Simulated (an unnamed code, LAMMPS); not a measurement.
**Glassy 55SiO2-24Al2O3-11BaO-11CaO (mol %) (124 atoms): a short ab initio trajectory**

Wanted: a short trajectory of glassy 55SiO2-24Al2O3-11BaO-11CaO (mol %) (124 atoms) with its pair distributions.

Program: the unnamed code. Level of theory: Kohn-Sham DFT, RPBE, PAW (set soft_2), plane waves. Results are calculated unless marked as measured.

## 1. Set-up

The cell holds 124 atoms: 21 Si, 18 Al, 4 Ba, 4 Ca and 77 O. Cell: a = 11.836 Å, b = 11.836 Å, c = 11.836 Å, α = 90.0°, β = 90.0°, γ = 90.0°. 124 atoms (21 Si, 18 Al, 4 Ba, 4 Ca, 77 O) placed at random at 2.93 g/cm³, melted at 4000 K for 10 ps at fixed volume with the Morse and Coulomb pair potential with partial charges (Pedone, Malavasi, Menziani, Cormack and Segre, J. Phys. Chem. B 110, 11780 (2006)). Quenched from 4000 K to 300 K at 60 K/ps and fixed volume, held 10 ps at zero pressure.

What the set-up can't give: The quench rate of 60 K/ps far exceeds what a furnace or splat quench reaches, so expect more defects and frozen-in strain than in a real sample. The network of bonds at the start is that of the classical potential that made the cell, and needn't be the one that DFT or experiment would give. The Brillouin zone is sampled at Γ only, in a cell whose shortest periodic width is 12 Å. Spin–orbit coupling is left out, which matters for the levels of the heavy elements.

## 2. The classical run that made the cell

A classical potential makes the cell.

This step: classical MD, Morse and Coulomb pair potential with partial charges (Pedone, Malavasi, Menziani, Cormack and Segre, J. Phys. Chem. B 110, 11780 (2006)) (LAMMPS 22 Jul 2025 - Update 4).

Contents of in.lmp:

```
# melt-quench of Si21Al18Ba4Ca4O77
units metal
atom_style charge
boundary p p p
region box block 0 11.9633 0 11.9633 0 11.9633
create_box 5 box
mass 1 28.0850   # Si
mass 2 26.9815   # Al
mass 3 137.3270   # Ba
mass 4 40.0780   # Ca
mass 5 15.9990   # O
create_atoms 1 random 21 231647 NULL overlap 1.5 maxtry 2000
create_atoms 2 random 18 231654 NULL overlap 1.5 maxtry 2000
create_atoms 3 random 4 231661 NULL overlap 1.5 maxtry 2000
create_atoms 4 random 4 231668 NULL overlap 1.5 maxtry 2000
create_atoms 5 random 77 231675 NULL overlap 1.5 maxtry 2000
pair_style hybrid/overlay pedone 5.5 coul/long 8.0
pair_coeff * * coul/long
pair_coeff 1 5 pedone 0.340554 2.006700 2.100000 1   # Si-O
pair_coeff 2 5 pedone 0.361581 1.900442 2.164818 0.9   # Al-O
pair_coeff 3 5 pedone 0.065011 1.547596 3.393410 5   # Ba-O
pair_coeff 4 5 pedone 0.030211 2.241334 2.923245 5   # Ca-O
pair_coeff 5 5 pedone 0.042395 1.379316 3.618701 22   # O-O
set type 1 charge 2.4
set type 2 charge 1.8
set type 3 charge 1.2
set type 4 charge 1.2
set type 5 charge -1.2
kspace_style pppm 1.0e-4
neigh_modify delay 0 every 1 check yes
thermo_style custom step time temp pe press density
thermo_modify norm yes
timestep 0.002
thermo 100
# [... 15 lines left out ...]
fix md all nvt temp 4000 300 0.2
run 30833 post no
unfix md
thermo 1666
fix md all npt temp 300 300 0.2 iso 0 0 2
run 5000 post no
unfix md
write_dump all custom glass.dump id type xs ys zs modify sort id
```

The run is started by

```
lmp -in in.lmp -log none -nocite
```

Numbers of over 12 decimals in the logs are rounded to 6 here.

Output:

```text
LAMMPS (22 Jul 2025 - Update 4)
Created orthogonal box = (0 0 0) to (11.9633 11.9633 11.9633)
Created 21 atoms
Created 18 atoms
Created 4 atoms
Created 4 atoms
Created 77 atoms
PPPM initialization ...
  G vector (1/distance) = 0.37375028
  grid = 12 12 12
  estimated relative force accuracy = 8.5678546e-05
   Step          Time           Temp          PotEng         Press         Density
         0   0              0             -1.9701772      585066.43      2.9259754
        96   0.192          0             -14.677345     -32635.622      2.9259754
Minimization stats:
[... 18 lines left out ...]
[... 1 line left out ...]
   Step          Time           Temp          PotEng         Press         Density
[... 12 lines left out ...]
   Step          Time           Temp          PotEng         Press         Density
[... 1 line left out ...]
     38318   76.636         329.17142     -14.814978     -7572.8566      3.0335813
     39984   79.968         317.31926     -14.808697      2425.4239      3.0138187
     41650   83.3           327.91227     -14.811315      2752.3432      3.0159676
     41833   83.666         291.34313     -14.81513       3295.7272      3.0212171
```

## 3. Dynamics at 900 K

Without a thermostat the total energy must stay constant, which tests forces and time step. The time step is 1.0 fs.

Contents of input.yaml:

```yaml
crystal:
  lattice:
    - [11.83624, 0.0, 0.0]
    - [0.0, 11.83624, 0.0]
    - [0.0, 0.0, 11.83624]
  atoms:
    - { symbol: Si, position: [0.04228, 0.44078, 0.27276] }
    - { symbol: Si, position: [0.25249, 0.72292, 0.60943] }
    - { symbol: Si, position: [0.09042, 0.91774, 0.53725] }
    - { symbol: Si, position: [0.38495, 0.74308, 0.82865] }
    - { symbol: Si, position: [0.16009, 0.99951, 0.30218] }
    - { symbol: Si, position: [0.14706, 0.75379, 0.23652] }
    - { symbol: Si, position: [0.94721, 0.60362, 0.90844] }
    - { symbol: Si, position: [0.84396, 0.56302, 0.14518] }
    - { symbol: Si, position: [0.91786, 0.42508, 0.70366] }
    - { symbol: Si, position: [0.55971, 0.34756, 0.59178] }
    - { symbol: Si, position: [0.53987, 0.84228, 0.15213] }
    - { symbol: Si, position: [0.86041, 0.83251, 0.79468] }
    - { symbol: Si, position: [0.89659, 0.81214, 0.18079] }
    - { symbol: Si, position: [0.89662, 0.04151, 0.29469] }
    - { symbol: Si, position: [0.44501, 0.87432, 0.51798] }
    - { symbol: Si, position: [0.25732, 0.43956, 0.13896] }
    - { symbol: Si, position: [0.32671, 0.21369, 0.27581] }
    - { symbol: Si, position: [0.48665, 0.48376, 0.36336] }
    - { symbol: Si, position: [0.76378, 0.15379, 0.08584] }
    - { symbol: Si, position: [0.61574, 0.73741, 0.36407] }
    - { symbol: Si, position: [0.25114, 0.94518, 0.91601] }
    - { symbol: Al, position: [0.37359, 0.6611, 0.08415] }
    - { symbol: Al, position: [0.16845, 0.71381, 0.96892] }
    - { symbol: Al, position: [0.70332, 0.16236, 0.68054] }
    - { symbol: Al, position: [0.66532, 0.92952, 0.94793] }
    - { symbol: Al, position: [0.97469, 0.05338, 0.72949] }
    - { symbol: Al, position: [0.23711, 0.57057, 0.41775] }
    - { symbol: Al, position: [0.12045, 0.16416, 0.92455] }
    - { symbol: Al, position: [0.51941, 0.12629, 0.85565] }
    - { symbol: Al, position: [0.52294, 0.97227, 0.72054] }
    - { symbol: Al, position: [0.38372, 0.1472, 0.52418] }
    - { symbol: Al, position: [0.32743, 0.26432, 0.9662] }
    [... 86 atom lines left out ...]
    - { symbol: O, position: [0.4171, 0.77826, 0.15952] }
    - { symbol: O, position: [0.84493, 0.33113, 0.76906] }
    - { symbol: O, position: [0.55208, 0.40912, 0.46226] }
    - { symbol: O, position: [0.0381, 0.31099, 0.95348] }
    - { symbol: O, position: [0.94289, 0.86, 0.06402] }
    - { symbol: O, position: [0.86241, 0.47653, 0.59253] }
kpoints:
  mp_grid: { grid: [1, 1, 1] }
hamiltonian:
  xc: rpbe
scf:
  occupations: { method: fermi_dirac, width: 0.078 }
output:
  forces: true
  stress: true
md:
  timestep: 1.0
  n_steps: 124
  ensemble: nve
  temperature: 900
  initial_velocities: maxwell_boltzmann
  seed: 5319
```

The run is started by

```
dft run input.yaml --threads 4 --pin off --max-ram 8192MiB --backend cpu --events-out ev --progress --plain --runs-dir out
```

Output:

```text
Warning: md: disabling space-group detection — thermal motion breaks the input geometry's symmetry, so no spatial operation reduces the k-mesh or symmetrises the density; time reversal is kept, so that k and −k are solved as one point where they differ and the mesh holds both, and exact exchange and, on two spinor components, a DFT+U term hold to it where the run has them: [...]
Warning: output.stress: scf.convergence.dr2_threshold = 1e-7 eV (the SCF's general default) is looser than the 1.08e-8 eV advised for a printed stress (1e-10 eV for each atom of the cell: 124, of which 108 are counted). What an SCF threshold leaves in a stress goes as its square root, and in the free energy as the threshold itself, and one threshold admits the most on a small cell: [...]
Engine: dft, aarch64-unknown-linux-gnu
Pseudopotentials: kind: paw
Pseudopotential: Si, paw, valence charge 4, recommended cutoff 420 eV (normal), Si.paw
Pseudopotential: Al, paw, valence charge 3, recommended cutoff 420 eV (normal), Al.paw
Pseudopotential: Ba, paw, valence charge 10, recommended cutoff 420 eV (normal), Ba.paw
Pseudopotential: Ca, paw, valence charge 10, recommended cutoff 420 eV (normal), Ca.paw
Pseudopotential: O, paw, valence charge 6, recommended cutoff 420 eV (normal), O.paw
[... 5 lines on functional and potentials left out ...]
Crystal: 124 atoms, lattice volume = 1658.217 Å³
Basis set: ecut = 420 eV, 32423 PW (Γ), exchange–correlation on 160×160×160 points (8 copies of the dense FFT grid, shifted against one another)
Bands: 464, of which v1, the nominal top of the filled ones, is band 340 counted from 1 (339 counted from 0)
Symmetry: 1 space group operations
k-points: 1
[... 16 lines on functional and potentials left out ...]
Initial density: superposition of atomic densities (neutral atoms: chi_scale 0, normalization atom), corrected by the library's trained network
Initial wavefunctions: pseudopotential atomic-orbital guess
Functional: x = rpbe, c = pbe(β = 0.066725)
SCF iter   1: F=—  HF=-98239.781270 eV  |F-HF|=—  |Δ(HF+E_count)|=         —  Δρ=4.59e-3  dr2=4.12e-1  ethr=1.77e-3  ⟨swp⟩=7.0  Hψ=2368  notcnv=0  defer=88
preconditioner: auto → Resta (q_TF=auto, 2.352 Å⁻¹)  ε∞=3.3  [insulator: Δε(μ)=3.567 eV  Ē_g=15.472 eV  σ=0.078 eV  W_gap=1.00  n_scr=364 (ndim 8)  ℏωp=23.5 eV  f_vac=0.103  D(μ)=0.00/eV (n_scr^D=0)  ε∞_Penn≈3.3]
SCF iter   2: F=—  HF=-98239.734780 eV  |F-HF|=—  |Δ(HF+E_count)|=   4.65e-2  Δρ=2.34e-3  dr2=5.99e-2  ethr=6.06e-5  ⟨swp⟩=2.0  Hψ=783  notcnv=0  defer=95
SCF iter   3: F=—  HF=-98239.737281 eV  |F-HF|=—  |Δ(HF+E_count)|=   2.50e-3  Δρ=1.00e-3  dr2=2.02e-2  ethr=8.80e-6  ⟨swp⟩=2.0  Hψ=590  notcnv=0  defer=95
SCF iter   4: F=—  HF=-98239.739355 eV  |F-HF|=—  |Δ(HF+E_count)|=   2.07e-3  Δρ=3.61e-4  dr2=2.05e-3  ethr=2.97e-6  ⟨swp⟩=2.0  Hψ=590  notcnv=0  defer=95
SCF iter   5: F=—  HF=-98239.739465 eV  |F-HF|=—  |Δ(HF+E_count)|=   1.09e-4  Δρ=1.46e-4  dr2=3.49e-4  ethr=3.02e-7  ⟨swp⟩=2.0  Hψ=618  notcnv=0  defer=95
SCF iter   6: F=—  HF=-98239.739674 eV  |F-HF|=—  |Δ(HF+E_count)|=   2.09e-4  Δρ=5.75e-5  dr2=5.61e-5  ethr=5.13e-8  ⟨swp⟩=2.0  Hψ=590  notcnv=0  defer=95
SCF iter   7: F=—  HF=-98239.739145 eV  |F-HF|=—  |Δ(HF+E_count)|=   5.29e-4  Δρ=2.46e-5  dr2=9.04e-6  ethr=8.25e-9  ⟨swp⟩=2.0  Hψ=796  notcnv=0  defer=119
SCF iter   8: F=—  HF=-98239.739149 eV  |F-HF|=—  |Δ(HF+E_count)|=   4.25e-6  Δρ=7.38e-6  dr2=9.35e-7  ethr=1.33e-9  ⟨swp⟩=2.0  Hψ=613  notcnv=0  defer=119
SCF iter   9: F=—  HF=-98239.739151 eV  |F-HF|=—  |Δ(HF+E_count)|=   1.31e-6  Δρ=4.99e-6  dr2=3.28e-7  ethr=1.38e-10  ⟨swp⟩=2.0  Hψ=676  notcnv=0  defer=119
SCF iter  10: F=-98239.739151 eV  HF=-98239.739151 eV  |F-HF|=1.42e-8  |Δ(HF+E_count)|=   8.15e-9  Δρ=1.18e-6  dr2=2.55e-8  ethr=1.47e-11  ⟨swp⟩=2.0  Hψ=1480  notcnv=0
SCF 1 converged in 10 iterations: F = -98239.739151 eV  dr2 = 2.55e-8
  greatest PAW one-centre occupation: 0.995 electrons in one spin orbital (limit 2), on the Ca atom at site 44 (counted from 0), in its partial waves of l = 0
md step     0: t =     0.00 fs  T =   900.0 K  F+E_penalty+E_count = -98239.73915071 eV  E_kin = 14.309082 eV  conserved = -98225.43006883 eV  P_inst = 12.5490 GPa  (10 SCF iters)
[... from here on, the SCF cycles and remarks between the steps are left out ...]
md step     1: t =     1.00 fs  T =   896.0 K  F+E_penalty+E_count = -98239.67433882 eV  E_kin = 14.245205 eV  conserved = -98225.42913422 eV  P_inst = 12.5269 GPa  (9 SCF iters)
md step     2: t =     2.00 fs  T =   887.4 K  F+E_penalty+E_count = -98239.53639334 eV  E_kin = 14.109285 eV  conserved = -98225.42710826 eV  P_inst = 12.4454 GPa  (9 SCF iters)
md step     3: t =     3.00 fs  T =   876.2 K  F+E_penalty+E_count = -98239.35482256 eV  E_kin = 13.930181 eV  conserved = -98225.42464120 eV  P_inst = 12.3027 GPa  (9 SCF iters)
md step     4: t =     4.00 fs  T =   864.5 K  F+E_penalty+E_count = -98239.16660130 eV  E_kin = 13.744248 eV  conserved = -98225.42235288 eV  P_inst = 12.0959 GPa  (9 SCF iters)
md step     5: t =     5.00 fs  T =   854.5 K  F+E_penalty+E_count = -98239.00657994 eV  E_kin = 13.585903 eV  conserved = -98225.42067665 eV  P_inst = 11.8233 GPa  (5 SCF iters)
[...]
md step    10: t =    10.00 fs  T =   860.7 K  F+E_penalty+E_count = -98239.10694354 eV  E_kin = 13.684497 eV  conserved = -98225.42244655 eV  P_inst = 9.5584 GPa  (9 SCF iters)
md step    11: t =    11.00 fs  T =   869.9 K  F+E_penalty+E_count = -98239.25477065 eV  E_kin = 13.831020 eV  conserved = -98225.42375057 eV  P_inst = 8.9761 GPa  (4 SCF iters)
md step    12: t =    12.00 fs  T =   878.9 K  F+E_penalty+E_count = -98239.39809314 eV  E_kin = 13.973030 eV  conserved = -98225.42506353 eV  P_inst = 8.3759 GPa  (4 SCF iters)
md step    13: t =    13.00 fs  T =   886.0 K  F+E_penalty+E_count = -98239.51259528 eV  E_kin = 14.086276 eV  conserved = -98225.42631957 eV  P_inst = 7.7704 GPa  (4 SCF iters)
md step    14: t =    14.00 fs  T =   889.8 K  F+E_penalty+E_count = -98239.57483925 eV  E_kin = 14.147404 eV  conserved = -98225.42743537 eV  P_inst = 7.1722 GPa  (4 SCF iters)
md step    15: t =    15.00 fs  T =   889.1 K  F+E_penalty+E_count = -98239.56379044 eV  E_kin = 14.135492 eV  conserved = -98225.42829885 eV  P_inst = 6.5932 GPa  (4 SCF iters)
md step    16: t =    16.00 fs  T =   882.7 K  F+E_penalty+E_count = -98239.46283948 eV  E_kin = 14.034082 eV  conserved = -98225.42875704 eV  P_inst = 6.0438 GPa  (3 SCF iters)
md step    17: t =    17.00 fs  T =   870.1 K  F+E_penalty+E_count = -98239.26226596 eV  E_kin = 13.833613 eV  conserved = -98225.42865251 eV  P_inst = 5.5325 GPa  (4 SCF iters)
md step    18: t =    18.00 fs  T =   851.2 K  F+E_penalty+E_count = -98238.96168327 eV  E_kin = 13.533811 eV  conserved = -98225.42787227 eV  P_inst = 5.0651 GPa  (4 SCF iters)
md step    19: t =    19.00 fs  T =   826.8 K  F+E_penalty+E_count = -98238.57173486 eV  E_kin = 13.145339 eV  conserved = -98225.42639600 eV  P_inst = 4.6445 GPa  (3 SCF iters)
md step    20: t =    20.00 fs  T =   798.2 K  F+E_penalty+E_count = -98238.11432177 eV  E_kin = 12.689999 eV  conserved = -98225.42432268 eV  P_inst = 4.2709 GPa  (9 SCF iters)
md step    21: t =    21.00 fs  T =   767.3 K  F+E_penalty+E_count = -98237.62095432 eV  E_kin = 12.199089 eV  conserved = -98225.42186551 eV  P_inst = 3.9419 GPa  (4 SCF iters)
md step    22: t =    22.00 fs  T =   736.5 K  F+E_penalty+E_count = -98237.12930090 eV  E_kin = 11.709978 eV  conserved = -98225.41932330 eV  P_inst = 3.6534 GPa  (4 SCF iters)
md step    23: t =    23.00 fs  T =   708.3 K  F+E_penalty+E_count = -98236.67844078 eV  E_kin = 11.261410 eV  conserved = -98225.41703076 eV  P_inst = 3.4007 GPa  (4 SCF iters)
[...]
md step   117: t =   117.00 fs  T =   806.0 K  F+E_penalty+E_count = -98238.23431330 eV  E_kin = 12.814013 eV  conserved = -98225.42030077 eV  P_inst = 3.9488 GPa  (4 SCF iters)
md step   118: t =   118.00 fs  T =   797.1 K  F+E_penalty+E_count = -98238.09301093 eV  E_kin = 12.673209 eV  conserved = -98225.41980220 eV  P_inst = 3.8685 GPa  (4 SCF iters)
md step   119: t =   119.00 fs  T =   790.4 K  F+E_penalty+E_count = -98237.98662412 eV  E_kin = 12.566710 eV  conserved = -98225.41991401 eV  P_inst = 3.8006 GPa  (3 SCF iters)
md step   120: t =   120.00 fs  T =   785.8 K  F+E_penalty+E_count = -98237.91333057 eV  E_kin = 12.492800 eV  conserved = -98225.42053070 eV  P_inst = 3.7465 GPa  (9 SCF iters)
md step   121: t =   121.00 fs  T =   782.6 K  F+E_penalty+E_count = -98237.86385892 eV  E_kin = 12.442457 eV  conserved = -98225.42140233 eV  P_inst = 3.7088 GPa  (4 SCF iters)
md step   122: t =   122.00 fs  T =   780.1 K  F+E_penalty+E_count = -98237.82512630 eV  E_kin = 12.402896 eV  conserved = -98225.42223042 eV  P_inst = 3.6901 GPa  (4 SCF iters)
md step   123: t =   123.00 fs  T =   777.5 K  F+E_penalty+E_count = -98237.78471046 eV  E_kin = 12.361949 eV  conserved = -98225.42276138 eV  P_inst = 3.6926 GPa  (4 SCF iters)
md step   124: t =   124.00 fs  T =   774.4 K  F+E_penalty+E_count = -98237.73465515 eV  E_kin = 12.311797 eV  conserved = -98225.42285850 eV  P_inst = 3.7176 GPa  (9 SCF iters)
SCF converged after 9 iterations
Free energy (F): -98237.734655 eV
Harris-Foulkes:  -98237.734655 eV  (|F-HF|=2.25e-8)
Internal energy: -98237.734655 eV  (E = F + TS)
E sigma→0 (E₀):  -98237.734655 eV
Fermi energy:    6.540834 eV
--- Per-component energies (eV) ---
  E_band       = -2408.932419
  E_kinetic    = 16898.408324
  E_local      = -41904.986900  (includes V_loc(G=0)·N_el)
  E_nonlocal   = 4756.136531
  E_hartree    = 15599.977740
  E_xc         = -8895.574957
  E_vxc        = -10095.193565  (∫ρ·V_xc dr)
  E_paw        = -56001.784263  (= ΣΔE_a)
  E_vpaw       = -3263.446240  (= ΣTr[D̂ρ^β])
  E_aug_tail   = 0.191542  (compensation charges beyond the density's cutoff)
  E_ewald      = -28687.274166
  E_core_change = -2.828506  (= ΣΔE_core)
  E_smearing   = -0.000000  (= −TS)
  E_closure    = -0.000000  (closes the sum)
  Σ components = -98237.734655   (vs F -98237.734655, Δ=0.00e0)
--- Forces (eV/Å), atoms counted from 1 ---
  atom   1  Si     1.69942213    -0.26635603    -1.22699088
  atom   2  Si    -2.34818780     0.77841163    -0.54448626
  atom   3  Si    -1.88702808    -0.23753762    -0.65466244
  atom   4  Si     0.25265277     2.68026850    -3.47376269
  atom   5  Si     1.30968032    -0.17868603     0.17841311
  atom   6  Si    -1.74251349    -2.63445662     0.59837989
  atom   7  Si     1.28105583    -1.53522159    -0.74985048
  atom   8  Si    -0.61996745    -0.03704122     0.22490249
  atom   9  Si    -1.43903303    -0.47194762     0.15745198
  atom  10  Si     2.41811470     2.67279287    -0.69567964
  atom  11  Si    -0.27130225    -0.35739305     0.73887961
  atom  12  Si    -2.40639629     0.75521302     2.66457575
  atom  13  Si     1.27813192     1.43563577     0.71900341
  atom  14  Si    -5.29373233     0.51900312     2.43851537
[...]
atom 123  O     -0.41254957    -1.18105243     0.38332235
  atom 124  O      1.16550502     0.87190164     0.74533741
  max |Σ_I F_I| component: 8.37e-5 eV/Å
--- Stress (GPa, compression-positive) ---
        4.336841       0.892249      -0.643500
        0.892251       3.330250       0.484072
       -0.643491       0.484075       1.087371
  P = ⅓ Tr σ = 2.9182 GPa (29.182 kbar)
--- MD trajectory: 124 steps, t = 0.0 → 124.0 fs ---
  final state: T = 774.4 K   F+E_penalty+E_count = -98237.73465515 eV   E_kin = 12.311797 eV
  conserved energy: peak-to-peak 1.563e-2 eV (1.261e-4 eV/atom) over 124.0 fs
```

Wall time 26 min (4 threads of Arm Neoverse V2, shared host); peak memory 2.6 GiB; 1.7 h of CPU time.

In the SCF lines HF is the Harris–Foulkes energy and dr2 the Hartree energy of the density residual, in eV; the loop may stop once dr2 is under the threshold and the program's other checks hold. Hψ counts applications of the Hamiltonian.

The program notes that the SCF threshold is loose for the stress and it switched symmetry off.

The trajectory, sampled:

```
time (fs)  T (K)  potential (meV/atom)  conserved (meV/atom)
      0.0    900                   0.0                  0.00
      8.0    847                   6.8                  0.08
     17.0    870                   3.8                  0.01
     25.0    668                  29.9                  0.13
     33.0    697                  26.1                  0.05
     41.0    743                  20.1                  0.08
     50.0    818                  10.6                  0.06
     58.0    851                   6.3                  0.02
     66.0    789                  14.3                  0.07
     74.0    809                  11.7                  0.02
     83.0    777                  15.9                  0.09
     91.0    838                   7.9                  0.02
     99.0    785                  14.8                  0.08
    107.0    865                   4.6                  0.04
    116.0    817                  10.8                  0.07
    124.0    774                  16.2                  0.06
```

Mean square displacement from the first frame to the last: Si 0.076 Å², Al 0.076 Å², Ba 0.14 Å², Ca 0.13 Å², O 0.15 Å².

(Part 1 of 2 ends here.)

[Logs are printed without paths, hosts, clocks, repeated set-up lines and the standing remarks that a program may print on its own settings, such as how far it seeks lower states.]

[Hosts, paths, dates, database ids (printed as entryN), source tags and the programs' standing remarks are cut or masked in the printed files.]
